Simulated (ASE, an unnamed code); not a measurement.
## Relaxing CuH8C6N2Cl2 (C2/m) (152 atoms)

Aim: bring CuH8C6N2Cl2 (C2/m) (152 atoms) to a nearby minimum of the energy and see what moves.

Program: the unnamed code. Level of theory: Kohn-Sham DFT, PBE+D4, PAW (set soft_2), plane waves. Results are calculated unless marked as measured.

**1. Starting point**

The cell holds 152 atoms: 8 Cu, 64 H, 48 C, 16 N and 16 Cl. Its edges and angles: a = 12.819 Å, b = 13.806 Å, c = 9.576 Å, α = 90.0°, β = 106.0°, γ = 90.0°. It derives from CuH8C6N2Cl2 (C2/m), repeated 1×2×1. CuH8C6N2Cl2, space group C2/m, structure from the Crystallography Open Database, 1 x 2 x 1 conventional cells; every coordinate displaced by a Gaussian of 0.02 Å.

Limits known from the start: The main run has no spin polarisation, so moments on Cu can't form in it, and no Hubbard term.

**2. Cell and atoms relaxed**

The cell is relaxed with the atoms, since the starting lattice needn't suit this functional.

File input.yaml:

```yaml
crystal:
  lattice:
    - [12.8193, 0.0, 0.0]
    - [0.0, 13.8062, 0.0]
    - [-2.63658, 0.0, 9.20577]
  atoms:
    - { symbol: Cu, position: [0.95915, 0.24903, 0.66231] }
    - { symbol: Cu, position: [0.04019, 0.25139, 0.33825] }
    - { symbol: Cu, position: [0.4624, 0.99987, 0.66205] }
    - { symbol: Cu, position: [0.54306, 0.9974, 0.33635] }
    [... 142 atom lines left out ...]
    - { symbol: Cl, position: [0.37205, 0.49999, 0.37788] }
    - { symbol: Cl, position: [0.62543, 0.50118, 0.62115] }
    - { symbol: Cl, position: [0.81815, 0.74942, 0.76326] }
    - { symbol: Cl, position: [0.18222, 0.7505, 0.23614] }
    - { symbol: Cl, position: [0.32185, 0.49647, 0.76322] }
    - { symbol: Cl, position: [0.68091, 0.5026, 0.23773] }
kpoints:
  mp_grid: { grid: [1, 1, 2] }
hamiltonian:
  xc: pbe
  dispersion: d4
scf:
  occupations: { method: fermi_dirac, width: 0.025 }
output:
  forces: true
relax:
  f_tol: 0.03
  max_steps: 46
  cell: {}
```

On the command line:

```console
$ dft run input.yaml --threads 4 --pin off --max-ram 8192MiB --backend cpu --events-out ev --progress --plain --runs-dir out
```

The job ended after 23 min (4 threads of Arm Neoverse V2, shared host; peak memory 6.7 GiB).

Step by step (22 of 26):

```tsv
step	energy less that of the first step (eV)	largest force component (eV/Å)	pressure (GPa)	volume (Å³)
1	0.0000	10.2397	13.91	1629.29
2	-27.3031	2.4776	3.98	1557.18
3	-29.4205	0.8396	0.19	1681.68
5	-29.9280	0.1898	-0.07	1630.36
6	-29.9508	0.0832	-0.03	1626.59
7	-29.9593	0.0349	0.01	1625.52
8	-29.9615	0.0267	-0.02	1625.61
9	-29.9653	0.0521	-0.03	1624.87
11	-29.9784	0.0103	0.01	1622.63
12	-29.9550	0.4796	-0.26	1621.43
13	-29.9765	0.0262	0.00	1624.49
14	-29.9798	0.0751	-0.08	1625.25
15	-29.9857	0.1159	-0.07	1624.13
16	-29.9915	0.1026	0.09	1621.79
18	-29.9885	0.0941	-0.06	1624.65
19	-29.9911	0.0435	-0.01	1624.09
20	-29.9916	0.0112	-0.01	1625.26
21	-29.9911	0.0835	-0.06	1625.69
22	-29.9935	0.0183	-0.01	1625.22
24	-30.0075	0.0525	0.10	1615.99
25	-30.0063	0.0175	0.01	1618.22
26	-29.9932	0.0171	0.01	1618.22
```

Relaxation step 12 was tried and not accepted.

```tsv
cell as run	before	after	change
a (Å)	12.819	12.668	-1.2 %
b (Å)	13.806	13.767	-0.3 %
c (Å)	9.576	9.679	+1.1 %
α (°)	90.00	89.91	-0.1 %
β (°)	105.98	106.55	+0.5 %
γ (°)	90.00	90.08	+0.1 %
volume (Å³/atom)	10.72	10.65	-0.7 %
```

The atoms that moved most (Å, as changes of fractional coordinates times the final cell):

```tsv
atom	dx	dy	dz	length
H15	-0.363	-0.053	0.160	0.400
H92	0.363	-0.007	-0.158	0.396
H96	-0.353	0.056	0.147	0.386
H93	0.337	0.072	-0.149	0.375
H110	0.213	-0.273	0.133	0.371
H94	0.238	0.171	-0.202	0.356
H19	0.325	0.042	-0.121	0.349
H108	0.085	-0.326	0.073	0.345
```

The relaxation changed the energy by -197 meV/atom, and atoms moved by 0.18 Å r.m.s., 0.4 Å at most.

**3. Structure statistics after relaxation**

Density 1.99 g/cm³, 10.65 Å³ an atom.

Pair distribution functions g(r), in bins of 0.2 Å:

```tsv
r (Å)	total	H-H	H-C	H-Cl	H-N	H-Cu	C-C
1.00	3.04	0.00	11.40	0.00	0.00	0.00	0.00
1.20	0.04	0.00	0.17	0.00	0.00	0.00	0.00
1.40	1.88	0.00	0.00	0.00	0.00	0.00	8.66
1.60	0.00	0.00	0.00	0.00	0.00	0.00	0.00
1.80	0.85	4.79	0.00	0.00	0.00	0.00	0.00
2.00	0.60	1.07	0.00	0.00	2.33	0.00	0.00
2.20	0.88	0.14	2.90	0.00	0.00	0.00	0.00
2.40	0.96	0.99	0.00	0.82	0.00	0.00	1.66
2.60	0.91	1.21	0.36	1.31	1.51	2.06	1.94
2.80	0.80	0.87	0.96	2.03	0.54	0.84	0.68
3.00	1.02	0.73	1.03	1.25	0.61	2.27	0.51
3.20	0.99	0.49	1.21	2.45	0.77	0.71	0.00
3.40	1.02	1.04	0.88	1.30	2.27	0.22	0.39
3.60	1.31	1.44	1.06	1.48	0.91	0.09	1.46
3.80	0.90	0.79	0.73	0.47	0.72	2.28	1.08
4.00	1.02	0.64	1.38	0.71	1.12	1.28	1.26
4.20	1.15	1.26	1.04	1.24	1.62	1.86	0.68
4.40	0.78	0.97	0.76	0.93	0.45	0.59	0.68
4.60	1.02	1.19	1.29	0.59	1.12	0.61	0.68
4.80	1.16	1.38	1.36	0.98	0.69	0.45	0.91
5.00	0.86	0.84	0.75	0.58	0.92	1.18	0.89
5.20	0.74	0.45	0.91	0.42	1.14	0.37	0.57
5.40	0.93	1.27	0.83	0.66	1.15	1.46	0.64
5.60	1.07	1.29	0.73	0.89	1.26	2.27	0.81
5.80	1.06	1.07	1.08	1.46	0.91	2.02	0.63
6.00	1.09	0.86	1.01	1.34	0.76	0.38	1.27
6.20	0.87	0.92	1.11	0.92	1.47	0.20	0.87
6.40	1.12	1.17	1.13	0.98	0.82	0.96	1.52
```

Bonds by pair of elements; cutoffs follow the first minimum of g(r), held within bounds set by covalent radii, and pairs that aren't listed don't count as bonded:

```tsv
pair A-B	cutoff (Å)	bonds	mean length (Å)	spread (Å)	shortest (Å)	B about A	A about B
H-C	1.34	64	1.09	0.004	1.09	1	1.33
C-C	1.85	32	1.45	0.043	1.39	1.33	1.33
C-N	1.73	32	1.34	0.004	1.33	0.667	2
Cl-Cu	2.74	24	2.42	0.186	2.27	1.5	3
N-Cu	2.48	16	2.06	0.002	2.06	1	2
```

How many atoms have how many bonded neighbours:

```tsv
element	mean	1	2	3	4	5
C	3.33	0	0	32	16	0
Cl	1.5	8	8	0	0	0
Cu	5	0	0	0	0	8
H	1	64	0	0	0	0
N	3	0	0	16	0	0
```

Bond angles (no mean is given where the spread exceeds 20°):

```tsv
angle	count	mean (°)	spread (°)
C-C-H	64	113	4.3
C-C-N	48	120	1.1
H-C-H	48	108	0.3
Cl-Cu-N	48	90.7	1.8
C-N-Cu	32	121	1.7
```

Bond length by coordination (bonds to H left out):

```tsv
element	coordination	atoms	mean bond length (Å)
C	3	32	1.40
C	4	16	1.49
Cl	1	8	2.27
Cl	2	8	2.50
```

Rings of the network by King's shortest-path rule, up to 12 atoms, one path for each pair of neighbours; H, halogens, alkali and alkaline-earth atoms are left out, and the last column divides by all other atoms, bonded or not:

```tsv
ring size (atoms)	rings	per network atom
6	8	0.111
```

By these cutoffs 67 % of C atoms have 3, 50 % of Cl atoms have 1 and as many 2, all Cu atoms have 5 and all H atoms have 1 bonded neighbour. The C-C-H angle averages 113° with a spread of 4°. All rings counted have 6 atoms.

**4. Single point at the relaxed geometry**

One more single point at the end of the walk gives the fuller output and checks the residual forces.

File input.yaml:

```yaml
crystal:
  lattice:
    - [12.66801, -0.00911, -0.10496]
    - [-0.00981, 13.76742, 0.00883]
    - [-2.68084, 0.00776, 9.30072]
  atoms:
    - { symbol: Cu, position: [0.95778, 0.24941, 0.66171] }
    - { symbol: Cu, position: [0.04054, 0.24978, 0.33907] }
    - { symbol: Cu, position: [0.4603, 0.00056, 0.65985] }
    - { symbol: Cu, position: [0.5436, 0.00043, 0.33707] }
    [... 142 atom lines left out ...]
    - { symbol: Cl, position: [0.36628, 0.50094, 0.37458] }
    - { symbol: Cl, position: [0.62976, 0.49987, 0.62555] }
    - { symbol: Cl, position: [0.81832, 0.74759, 0.76294] }
    - { symbol: Cl, position: [0.18345, 0.75088, 0.23608] }
    - { symbol: Cl, position: [0.31603, 0.49972, 0.76436] }
    - { symbol: Cl, position: [0.6801, 0.5002, 0.23761] }
kpoints:
  mp_grid: { grid: [1, 1, 2] }
hamiltonian:
  xc: pbe
  dispersion: d4
scf:
  occupations: { method: fermi_dirac, width: 0.025 }
output:
  forces: true
  stress: true
  populations: intrinsic
  dos:
    method: { smearing: { sigma: 0.15 } }
    de: 0.1
    projected: { site_lists: { C: [C], Cl: [Cl], Cu: [Cu], H: [H], "N": ["N"] } }
  eigenvalues: true
  write_density: true
  write_potential: true
  volumetric_format: npy
```

It took 95 s on 4 threads; peak memory 6.4 GiB.

Read from the output:

* free energy: -89513.7986 eV
* free energy per atom: -588.9066 eV/atom
* SCF cycles: 16
* pressure: 0.01262 GPa
* r.m.s. force component: 0.00463 eV/Å
* longest force: 0.02404 eV/Å
* Fermi energy: 2.971 eV
* levels partly filled by over 2 per cent: 10

Intrinsic-atomic-orbital charges by element and coordination:

```tsv
element	coordination	atoms	mean charge (e)	spread	least	most
C	all	48	-0.145	0.275	-0.525	0.138
C	3	32	0.042	0.0936	-0.0528	0.138
C	4	16	-0.518	0.0046	-0.525	-0.512
Cl	all	16	-0.606	0.0058	-0.615	-0.599
Cl	1	8	-0.612	0.0025	-0.615	-0.608
Cl	2	8	-0.600	8.0e-4	-0.602	-0.599
Cu	all	8	0.900	7.0e-4	0.898	0.901
H	all	64	0.200	0.0145	0.178	0.216
N	all	16	-0.208	6.0e-4	-0.210	-0.207
```

States in the cell by windows of 1 eV, zero at the Fermi level; the larger projections on atomic orbitals stand beside the total:

```tsv
from (eV)	to (eV)	total	C p	Cl p	Cu d	H s	N p
-10	-9	15.9	9.9	0.0	0.0	0.5	4.8
-9	-8	16.1	8.1	0.1	0.2	2.8	2.8
-8	-7	20.3	11.8	0.2	0.1	2.9	3.8
-7	-6	33.4	17.1	0.8	0.7	6.1	5.4
-6	-5	69.3	37.2	1.4	1.1	15.2	11.5
-5	-4	50.7	17.2	6.9	4.2	7.3	12.3
-4	-3	33.6	3.6	14.5	10.8	0.7	3.0
-3	-2	71.6	13.9	26.1	26.0	1.5	2.8
-2	-1	62.2	3.9	31.8	23.4	0.5	1.4
-1	0	18.6	0.3	7.4	8.8	0.1	1.3
0	1	8.2	0.4	2.4	3.4	0.1	1.3
1	2	16.0	6.5	0.3	0.2	0.4	8.1
2	3	15.9	14.3	0.1	0.0	1.0	0.0
3	4	0.1	0.1	0.0	0.0	0.0	0.0
4	5	5.9	0.5	0.2	0.0	1.5	0.1
```

Between -26 and -10 eV lie 144 more states.

The stored curve holds about 536 of the 600 electrons; the rest, give or take the few that broadening carries across the Fermi level, lie in deeper levels below its range.

The levels nearest the highest filled one (over half full), pooled over k-points and spins:

```tsv
level less the highest filled one (eV)	occupation
-0.0487	1.95
-0.0469	1.95
-0.0099	1.80
-0.0087	1.79
-0.0013	1.72
0	1.71
0.0611	0.68
0.0967	0.221
0.105	0.165
0.126	0.074
0.214	0.002
0.228	0.001
```

Mean intrinsic-atomic-orbital charges: C -0.14, Cl -0.61, Cu +0.90, H +0.20, N -0.21 e. Within 0.4 eV of the Fermi level the largest share is Cu d (44 % of the projected weight).

**5. Summary of results**

```yaml
energy_change_in_the_relaxation: -197.3 meV/atom
r_m_s_displacement: 0.176 Å
largest_displacement: 0.4 Å
free_energy_per_atom: -588.9066 eV/atom
density: 1.992 g/cm³
pressure: 0.01262 GPa
r_m_s_force_component: 0.00463 eV/Å
wall_time_of_the_2_dft_runs: 24 min
```

Relaxation lowers the energy by 197 meV/atom and moves atoms by 0.18 Å r.m.s. Displacements are taken in the final cell, so they leave out its strain. By the final cutoffs no bond was broken or made. The cell shrank by 0.7 % in volume. First to last step the energy falls by 29.993 eV; the largest move, 0.40 Å, is that of H15, with 1 other atom within 2 % of it. With the cutoffs above, 67 % of C atoms have 3, 50 % of Cl atoms have 1 and as many 2, all Cu atoms have 5 and all H atoms have 1 bonded neighbour. 10 levels are partly filled, by over 2 % (on the run's k-points): no clear gap opens at this level.

[Logs are printed without paths, hosts, clocks, repeated set-up lines and the standing remarks that a program may print on its own settings, such as how far it seeks lower states.]

[Hosts, paths, dates, database ids (printed as entryN), source tags and the programs' standing remarks are cut or masked in the printed files.]
